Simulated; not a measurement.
# The CdS/CdSe superlattice along [001]: levels across the interface, part 2 of 3

Aim: core levels and layer-resolved states across the CdS/CdSe superlattice along [001]. Spin–orbit coupling is left out of the bands throughout.

DFT, LDA, plane-wave PAW, default files, scalar-relativistic.

So far: Starting point; Relaxation.

## (3) Bands by layer

The main run: states along the in-plane path, weighed by the side they lie on, with the projected DOS and the planar potential.

Input file input.yaml:

```yaml
crystal:
  lattice:
    - [4.1245538547, 0.0, 0.0]
    - [0.0, 4.1245538547, 0.0]
    - [0.0, 0.0, 23.7916500798]
  atoms:
    - { symbol: Cd, position: [0.0, 0.0, -0.0001095052] }
    - { symbol: S, position: [0.5, 0.0, 0.0592545864] }
    - { symbol: Cd, position: [0.5, 0.5, 0.1185060673] }
    - { symbol: S, position: [0.0, 0.5, 0.1776829215] }
    - { symbol: Cd, position: [0.0, 0.0, 0.2368858131] }
    - { symbol: S, position: [0.5, 0.0, 0.2960887047] }
    - { symbol: Cd, position: [0.5, 0.5, 0.3552655588] }
    - { symbol: S, position: [0.0, 0.5, 0.4145170397] }
    - { symbol: Cd, position: [0.0, 0.0, 0.4738811314] }
    - { symbol: Se, position: [0.5, 0.0, 0.5395827046] }
    - { symbol: Cd, position: [0.5, 0.5, 0.6053071767] }
    - { symbol: Se, position: [0.0, 0.5, 0.6711105535] }
    - { symbol: Cd, position: [0.0, 0.0, 0.7368858131] }
    - { symbol: Se, position: [0.5, 0.0, 0.8026610727] }
    - { symbol: Cd, position: [0.5, 0.5, 0.8684644494] }
    - { symbol: Se, position: [0.0, 0.5, 0.9341889216] }
kpoints:
  mp_grid: { grid: [6, 6, 1] }
scf:
  occupations: { method: fermi_dirac, width: 0.02 }
  n_extra_bands: 21
hamiltonian:
  xc: lda
  pseudopotentials: { kind: paw }
output:
  forces: true
  stress: true
  write_potential: true
  volumetric_format: []
  dos:
    projected: true
    de: 0.05
    e_range: [-30, 12]
    nscf_kmesh: { grid: [10, 10, 2] }
    method: { smearing: { sigma: 0.1, scheme: gaussian } }
  eigenstates:
    kpoints:
      - [0.5, 0.5, 0.0]
      - [0.46428571, 0.46428571, 0.0]
      - [0.42857143, 0.42857143, 0.0]
      - [0.39285714, 0.39285714, 0.0]
      - [0.35714286, 0.35714286, 0.0]
      - [0.32142857, 0.32142857, 0.0]
      # [... 26 more points ...]
      - [0.5, 0.4, 0.0]
      - [0.5, 0.45, 0.0]
    e_range: [-8.0, 6.0]
    unfold:
      supercell_matrix: [[1, 0, 0], [0, 1, 0], [0, 0, 1]]
      layers: { axis: 3, edges: [0.11766, 0.29689, 0.61111, 0.79689] }
```

Started as:

```bash
dft run input.yaml --threads 3 --pin off --max-ram 8192MiB --backend cpu --events-out ev --progress --plain --runs-dir out
```

Numbers of over 12 decimals in the logs are rounded to 6 here.

Log:

```text
[...]
Crystal: 16 atoms, lattice volume = 404.742 Å³
Basis set: ecut = 420 eV, 7879 PW (Γ)
Bands: 145, of which v1, the nominal top of the filled ones, is band 124 counted from 1 (123 counted from 0)
Symmetry: 8 space group operations
[...]
k-points: 10 of 36
[...]
SCF iter   1: F=—  HF=-89963.509405 eV  |F-HF|=—  |Δ(HF+E_count)|=         —  Δρ=7.84e-3  dr2=2.31e-1  ethr=1.77e-3  ⟨swp⟩=5.8  Hψ=4926  notcnv=0  defer=13
[...]
SCF iter   8: F=-89963.439448 eV  HF=-89963.439448 eV  |F-HF|=9.31e-10  |Δ(HF+E_count)|=   1.46e-7  Δρ=2.54e-6  dr2=3.63e-8  ethr=4.03e-11  ⟨swp⟩=13.3  Hψ=10366  notcnv=0
SCF 1 converged in 8 iterations: F = -89963.439448 eV  dr2 = 3.63e-8
[...]
NSCF: frozen V_eff on 42 k-points
[...]
SCF converged after 8 iterations
Free energy (F): -89963.439448 eV
[...]
Internal energy: -89963.439447 eV  (E = F + TS)
E sigma→0 (E₀):  -89963.439447 eV
Entropy (-TS):   -0.000000 eV (-0.000 meV/atom)
Fermi energy:    7.977949 eV
[...]
--- Forces (eV/Å), atoms counted from 1 ---
  atom   1  Cd     0.00000000     0.00000000    -0.00809787
  atom   2  S     -0.00000000     0.00000000    -0.00849471
  atom   3  Cd     0.00000000     0.00000000     0.00232219
  atom   4  S     -0.00000000     0.00000000     0.00228272
  atom   5  Cd     0.00000000     0.00000000     0.00000000
  atom   6  S     -0.00000000     0.00000000    -0.00228272
  atom   7  Cd     0.00000000     0.00000000    -0.00232219
  atom   8  S     -0.00000000     0.00000000     0.00849471
  atom   9  Cd     0.00000000     0.00000000     0.00809787
  atom  10  Se    -0.00000000     0.00000000     0.00813110
  atom  11  Cd     0.00000000     0.00000000    -0.00269059
  atom  12  Se    -0.00000000     0.00000000    -0.00284498
  atom  13  Cd     0.00000000     0.00000000     0.00000000
  atom  14  Se    -0.00000000     0.00000000     0.00284498
  atom  15  Cd     0.00000000     0.00000000     0.00269059
  atom  16  Se    -0.00000000     0.00000000    -0.00813110
  max |Σ_I F_I| component: 9.49e-24 eV/Å
--- Stress (GPa, compression-positive) ---
        0.472282       0.000000       0.000000
        0.000000       0.472282       0.000000
        0.000000       0.000000      -0.002460
  P = ⅓ Tr σ = 0.3140 GPa (3.140 kbar)
--- Band table (eV; the first three rows and the last of 10) ---
  k-point 0: bands = [... 120 lower, 7.2999, 7.5044, 7.7005, 7.7005, 8.2396, 9.5524, 9.5588, 10.6353, ... 17 higher]
  k-point 1: bands = [... 120 lower, 7.2443, 7.2657, 7.2907, 7.6411, 9.3861, 9.7908, 9.8012, 10.9088, ... 17 higher]
  k-point 2: bands = [... 120 lower, 6.8025, 6.9793, 7.2230, 7.4369, 10.1256, 10.1388, 10.4321, 10.4417, ... 17 higher]
  k-point 9: bands = [... 120 lower, 5.4855, 5.4931, 5.5772, 5.5772, 10.5773, 10.5773, 11.3246, 11.3246, ... 17 higher]
```

Wall time 2.9 min (3 threads of Intel Xeon at 2.80GHz (Skylake/Cascade Lake), shared host); peak memory 2.2 GiB; 8.2 min of CPU time.

This step gave:

* pressure: 0.3140 GPa
* gap on the k-mesh: 0.5390 eV
* zero of energy: valence-band maximum
* share of occupied states in no projected shell: 0.0113 of the occupied states in the window

A(k,E), total over k along the path and E. Zero: valence-band maximum.

Ten even steps from '0' (0.1 eV⁻¹) to '9' (20.7 eV⁻¹), each cell a mean:
```
00112332232211111123322111324210000
22321123342210001221000000011134422
33234431113222222100000000112332223
44343322111322122221111100123443344
11100000210012331111111223210001111
00000000011100000012122111000000000
00000000000111111110000000000000000
00000000000000000000000000000000000
00000000000000000000000000000000000
00000000000122221100000000000000000
00000000233232333333322332100000000
00000233322333543334445545553100000
11355533233444244221112222454565311
98643333334221112332210111123556789
11222223210111111102110000000001211
00001210111000000011011000000000000
33444333121111111222222222334444433
21110000000000000000112222222111112
00000000000000000000000000000000000
00000000000000000000000000000000000
00000000000000000000000000000000000
56665444332222222223334566566656665
```
Columns: k along the path (Å⁻¹) from 0 to 2.60; rows upwards: E (eV) from -7.42 to 5.61.

A(k,E), CdS middle over k along the path and E. Zero: valence-band maximum.

Ten even steps from '_' (0.01 eV⁻¹) to '@' (3.62 eV⁻¹), each cell a mean:
```
........::::::::::--::::............::::::::::::--::==--++::..____....
::--==--..::====++--....__________..::..______________....::==++++--::
----::--****--..__::==--::......::::________________....::====::::----
====----::..::::....::--::--::--::::::..::::::..____::--==--------====
......________..::..____::------::....::......::::--::..________......
__________________......____________..::........__..__________________
______________________................________________________________
______________________________________________________________________
______________________________________________________________________
________________________........______________________________________
________________..::--::----------------::..__________________________
__________..----------==----++==--========++##%%**@@**--::____________
____..==++++==--------------::--==::::::::----::----++##==++++==..____
@@@@%%++----::::--==++====----========::::..__........::++******@@%%@@
--::--====----++==..__..........::::..::....________________..::--::--
__________::::__......______________....__....________________________
....----==------::::::............::::::::..::::::::::----------::....
++==--::......__________________________::::--------------::--::--==++
______________________________________________________________________
______________________________________________________________________
______________________________________________________________________
****####**++====----------::::::----::------++++**************####****
```
Columns: k along the path (Å⁻¹) from 0 to 2.60; rows upwards: E (eV) from -7.42 to 5.61.

A(k,E), CdSe middle over k along the path and E. Zero: valence-band maximum.

Values in eV⁻¹, 12 rows by 16 columns, each cell a mean:
```
0.55 0.69 0.87 1.05 1.36 0.77 0.38 0.60 1.13 0.81 0.40 0.18 0.81 0.95 0.71 0.52
1.53 1.41 1.54 0.88 0.61 0.87 0.80 0.73 0.48 0.43 0.34 0.30 0.50 1.24 1.31 1.54
0.53 0.52 0.21 0.40 0.47 0.44 0.78 0.60 0.35 0.54 0.69 0.69 0.69 0.34 0.55 0.54
0.02 0.02 0.02 0.02 0.10 0.40 0.31 0.35 0.47 0.18 0.13 0.14 0.02 0.02 0.02 0.02
0.01 0.01 0.01 0.02 0.03 0.11 0.23 0.18 0.04 0.03 0.03 0.02 0.02 0.01 0.01 0.01
0.02 0.02 0.04 0.39 0.94 1.16 1.22 1.24 1.08 1.01 1.15 1.06 0.26 0.03 0.02 0.02
0.23 1.01 1.40 1.34 1.27 1.52 1.67 1.58 1.15 1.00 1.04 1.03 1.90 1.54 0.98 0.23
2.26 1.58 1.07 1.11 0.82 0.44 0.35 0.48 0.83 0.67 0.37 0.30 0.43 1.01 1.70 2.27
0.59 0.78 0.85 0.62 0.47 0.37 0.30 0.37 0.46 0.48 0.51 0.42 0.49 0.69 0.84 0.58
0.63 0.49 0.45 0.38 0.36 0.25 0.22 0.24 0.41 0.58 0.78 0.98 0.85 0.66 0.45 0.63
0.04 0.04 0.03 0.03 0.03 0.02 0.02 0.02 0.03 0.03 0.04 0.04 0.04 0.04 0.04 0.04
1.32 1.39 1.05 0.83 0.59 0.51 0.36 0.47 0.56 0.68 1.00 1.18 1.27 1.30 1.42 1.32
```
Columns: k along the path (Å⁻¹) from 0 to 2.60; rows upwards: E (eV) from -7.42 to 5.61.

Peaks of A(k,E) at the labelled points: for each region the eleven nearest the zero at most, each over 6 % of that point's highest, less those above the energy where the solved bands run out; weight and spread sum the levels within three half widths or 0.3 eV, so near peaks share levels. Peaks of the spectral function, the first 40 of 99 rows:

```
point    weight on  E (eV)  A (1/eV)  weight near the peak  rms spread of levels (eV)
    M        total   -4.18     18.96                     5                      0.097
    M        total   -2.72     15.74                     6                      0.097
    M        total   -2.58     19.03                    12                      0.141
    M        total   -2.48     22.93                    14                      0.161
    M        total   -2.38      31.4                    14                      0.148
    M        total   -2.22     20.71                    12                      0.123
    M        total   -2.14     18.12                    10                      0.105
    M        total    2.88     12.95                     2                          0
    M        total    3.66     34.09                     6                      0.019
    M        total    4.26     15.12                     4                      0.051
    M        total    4.34     14.88                     4                      0.051
    M   CdS middle   -4.58     9.085                 1.516                      0.026
    M   CdS middle   -2.72     5.864                 2.041                      0.096
    M   CdS middle   -2.58     6.015                 2.754                      0.131
    M   CdS middle    -2.5     5.581                 2.933                      0.152
    M   CdS middle    -2.4     5.009                 2.226                       0.13
    M   CdS middle   -2.22     1.893                 1.514                      0.111
    M   CdS middle    2.88     1.694                  0.26                          0
    M   CdS middle    3.66     5.867                 0.965                      0.013
    M   CdS middle    4.36     4.593                 0.857                      0.037
    M   CdS middle    4.96     3.041                 0.898                      0.056
    M   CdS middle    5.06     3.385                 0.898                      0.056
    M  CdSe middle   -7.14     6.931                 1.458                      0.053
    M  CdSe middle   -4.18     8.368                 1.398                      0.017
    M  CdSe middle   -2.32     7.434                 2.803                      0.116
    M  CdSe middle   -2.22     5.813                   2.7                      0.101
    M  CdSe middle   -2.12     5.383                  2.66                      0.098
    M  CdSe middle    2.88      2.98                 0.462                          0
    M  CdSe middle    3.66     7.621                 1.273                      0.015
    M  CdSe middle    4.26     1.812                 0.539                      0.052
    M  CdSe middle    4.34     2.283                 0.539                      0.052
    M  CdSe middle    4.96     2.616                 0.602                      0.054
    M  CdSe middle    5.04      1.84                 0.602                      0.054
    Γ        total   -1.98     13.58                     4                      0.132
    Γ        total   -1.72     13.53                     4                      0.132
    Γ        total    -1.4     15.05                     6                      0.107
    Γ        total   -1.26      16.2                     6                      0.107
    Γ        total   -1.14     15.07                     6                      0.107
    Γ        total   -0.56     14.28                     4                      0.083
    Γ        total    -0.4     14.56                     5                      0.137
```

The DOS has structure finer than the step of the table below, so its rows give means over 1 eV, whole bins alone (the curve runs from -14.6 to 6.06 eV). Peaks (eV: height): total -12.4: 43.8, -7.9: 127, -7.6: 135, -4.4: 18.3; Cd 4d -7.9: 119, -7.6: 133; S 3p -4.4: 6.61, -2.1: 7.96, -1.7: 8.06, -1.3: 7.45; Se 4p -7.9: 3.92, -4.3: 5.90, -1.7: 7.63, 3.4: 1.32; Se 4s -12.4: 21.2.

* holds the states left over by the projection beside any projected weight of its own. Table of DOS by E, zero at the valence-band maximum; means over each step; 7 of 8 lines; values in states/eV/cell:

```csv
E (eV),total,Cd 4d,S 3p,Se 4p,Se 4s,S 3s,Cd 5s
-14,0,0,0,0,0,0,0
-13,6.19,0.331,0.00389,0.00696,3.26,1.72,0.853
-12,9.81,0.891,0.00477,0.00461,3.54,4.84,0.490
-11,0,0,0,0,0,0,0
-10,0,0,0,0,0,0,0
-9,1.6e-4,1.4e-4,1.3e-5,0,0,0,0
-8,67.6,64.6,1.42,1.13,0.0598,0.0561,0.256
-7,12.4,11.3,0.0989,0.0794,0.340,0.421,0.185
-6,0,0,0,0,0,0,0
-5,3.11,0.0803,1.47,0.583,0.0179,0.0370,0.883
-4,9.45,0.497,2.62,3.18,0.164,0.193,2.67
-3,6.69,0.432,3.19,2.02,0.112,0.116,0.538
-2,15.0,0.829,6.83,6.19,0.0658,0.0685,0.337
-1,12.2,0.780,4.64,6.13,0.0271,0.0232,0.117
0,1.58,0.113,0.330,1.09,0.00223,0.00190,0.00903
1,0.145,0.00164,0.0156,0.0209,0.0125,0.0158,0.0762
2,1.22,0.00628,0.138,0.168,0.0709,0.0882,0.632
3,6.52,0.0191,0.604,0.698,0.177,0.220,2.65
4,9.71,0.0299,0.942,0.979,0.0886,0.119,3.20
5,9.89,0.0244,0.681,0.641,0.0146,0.0201,1.58
```

This run's widths, added to any smearing of the DOS itself: Gaussian 0.45 eV, Lorentzian 0.2 eV. Intensity against binding energy, zero at the valence-band maximum; values in % of the maximum within 13 eV:

```csv
binding energy (eV),21.2 eV,150 eV,1486.7 eV,5414.7 eV,5950 eV
-1,1.13,0.788,0.117,0.178,0.186
0,9.89,5.07,0.715,1.20,1.26
1,60.7,40.9,4.02,6.64,6.99
2,69.2,56.4,4.50,7.54,7.97
3,27.1,27.4,2.16,4.02,4.33
4,30.7,26.0,3.06,7.53,8.34
5,9.25,10.7,1.13,2.28,2.50
6,2.00,1.73,1.27,1.42,1.45
7,16.3,15.0,17.8,19.3,19.5
8,87.9,58.1,84.3,84.2,84.2
9,2.82,2.18,2.62,2.72,2.74
10,0.802,1.02,0.741,0.913,0.944
11,0.408,1.65,0.499,0.976,1.06
12,-,32.5,4.34,14.3,16.1
13,-,21.6,3.08,11.9,13.6
14,-,1.30,0.248,0.704,0.788
```

Maxima picked by a test of local sharpness, so broad peaks and shoulders can be missing; peaks within 0.45 eV of a curve's cut are left out. Valence peaks, by row:

| photon energy (eV) | binding energy (eV) | height (% of the maximum within 13 eV) | main shell | its share (%) |
| --- | --- | --- | --- | --- |
| 21.2 | 7.817 | 100 | Cd 4d | 84.35 |
| 21.2 | 4.317 | 40.76 | Se 4p | 63.92 |
| 21.2 | 1.667 | 72.81 | Se 4p | 63.68 |
| 150 | 12.42 | 100 | S 3s | 60.4 |
| 150 | 7.867 | 64.84 | Cd 4d | 76.47 |
| 150 | 4.417 | 38.24 | S 3p | 68.43 |
| 150 | 1.817 | 57.2 | S 3p | 79.15 |
| 1487 | 12.47 | 13.59 | Se 4s | 44.12 |
| 1487 | 7.817 | 100 | Cd 4d | 99.01 |
| 5415 | 12.47 | 49.67 | Se 4s | 60.92 |
| 5415 | 7.817 | 100 | Cd 4d | 97.51 |
| 5415 | 4.317 | 9.701 | Cd 5s | 48.64 |
| 5950 | 12.47 | 56.29 | Se 4s | 62 |
| 5950 | 7.817 | 100 | Cd 4d | 97.26 |
| 5950 | 4.317 | 10.79 | Cd 5s | 51.21 |

From the valence-band maximum. Table of planar mean, electrostatic potential by z:

| z (Å) | planar mean, electrostatic potential (eV) |
| --- | --- |
| 0.0 | -2.05 |
| 0.5 | -1.28 |
| 1.0 | -1.82 |
| 1.5 | -2.13 |
| 2.0 | -1.48 |
| 2.5 | -1.60 |
| 3.0 | -1.88 |
| 3.5 | -1.27 |
| 4.0 | -2.06 |
| 4.5 | -2.01 |
| 5.0 | -1.23 |
| 5.5 | -1.96 |
| 6.0 | -1.51 |
| 6.5 | -1.58 |
| 7.0 | -2.14 |
| 7.5 | -1.75 |
| 8.0 | -1.34 |
| 8.5 | -2.03 |
| 9.0 | -1.24 |
| 9.5 | -1.90 |
| 10.0 | -2.11 |
| 10.5 | -1.38 |
| 11.0 | -1.71 |
| 11.5 | -1.73 |
| 12.0 | -0.781 |
| 12.5 | -0.429 |
| 13.0 | -0.333 |
| 13.5 | -0.718 |
| 14.0 | -1.27 |
| 14.5 | -1.95 |
| 15.0 | -0.844 |
| 15.5 | -0.531 |
| 16.0 | -0.307 |
| 16.5 | -0.594 |
| 17.0 | -0.964 |
| 17.5 | -2.01 |
| 18.0 | -1.09 |
| 18.5 | -0.658 |
| 19.0 | -0.316 |
| 19.5 | -0.479 |
| 20.0 | -0.805 |
| 20.5 | -1.87 |
| 21.0 | -1.45 |
| 21.5 | -0.747 |
| 22.0 | -0.360 |
| 22.5 | -0.390 |
| 23.0 | -0.758 |
| 23.5 | -1.57 |

The intensity has structure finer than the step of the table below, so its rows give means over 1 eV, whole bins alone (the curve runs from -14.6 to 1.46 eV). Peaks (eV: height): S K-beta -7.9: 20.3, -4.4: 49.5, -1.8: 100.0; S K-beta, E along x -7.9: 20.6, -4.4: 50.5, -1.8: 101; S K-beta, E along y -7.9: 20.6, -4.4: 50.5, -1.8: 101; S K-beta, E along z -7.9: 19.6, -4.3: 48.2, -1.8: 98.5; S L2,3 -12.4: 98.3.

Shapes are the site's partial DOS without matrix elements, which overweights lines from ligand s bands. The intensity by emission energy less the core level's binding energy, zero at the valence-band maximum; means over each step; 7 of 10 lines; values in % of the unpolarised maximum:

```
emission energy less the core level's binding energy (eV)  S K-beta  S K-beta, E along x  S K-beta, E along y  S K-beta, E along z  S L2,3  Se K-beta valence  Se K-beta valence, E along x
                                                      -14     0.319                0.320                0.320                0.316   0.314               1.91                          1.90
                                                      -13     0.452                0.452                0.452                0.451    25.7               2.40                          2.38
                                                      -12     0.578                0.581                0.581                0.573    42.7               3.05                          3.02
                                                      -11     0.744                0.751                0.751                0.730   0.424               4.08                          4.01
                                                      -10      1.26                 1.28                 1.28                 1.22   0.119               6.03                          5.89
                                                       -9      4.21                 4.31                 4.31                 4.00  0.0752               10.2                          9.88
                                                       -8      16.5                 16.8                 16.8                 15.9    1.03               15.7                          15.2
                                                       -7      6.51                 6.58                 6.58                 6.38    3.97               17.0                          16.6
                                                       -6      5.63                 5.74                 5.74                 5.41  0.0884               21.7                          21.1
                                                       -5      26.9                 27.8                 27.8                 25.1   0.519               37.5                          36.4
                                                       -4      42.0                 42.1                 42.1                 41.8    1.90               56.6                          55.8
                                                       -3      58.0                 57.8                 57.8                 58.5    1.24               74.6                          74.4
                                                       -2      96.2                 96.8                 96.8                 95.0   0.747               95.9                          96.0
                                                       -1      68.3                 66.8                 66.8                 71.3   0.261               89.8                          91.3
                                                        0      17.3                 16.4                 16.4                 19.1  0.0304               55.2                          57.5
```

(Part 2 of 3 ends here.)

[Logs are printed without paths, hosts, clocks, repeated set-up lines and the standing remarks that a program may print on its own settings, such as how far it seeks lower states.]

[Hosts, paths, dates, database ids (printed as entryN), source tags and the programs' standing remarks are cut or masked in the printed files.]

[Maps of the electrostatic potential energy from the program leave out the sawtooth potential of an applied field or a dipole correction, so their vacuum need not be flat; work functions include it.]
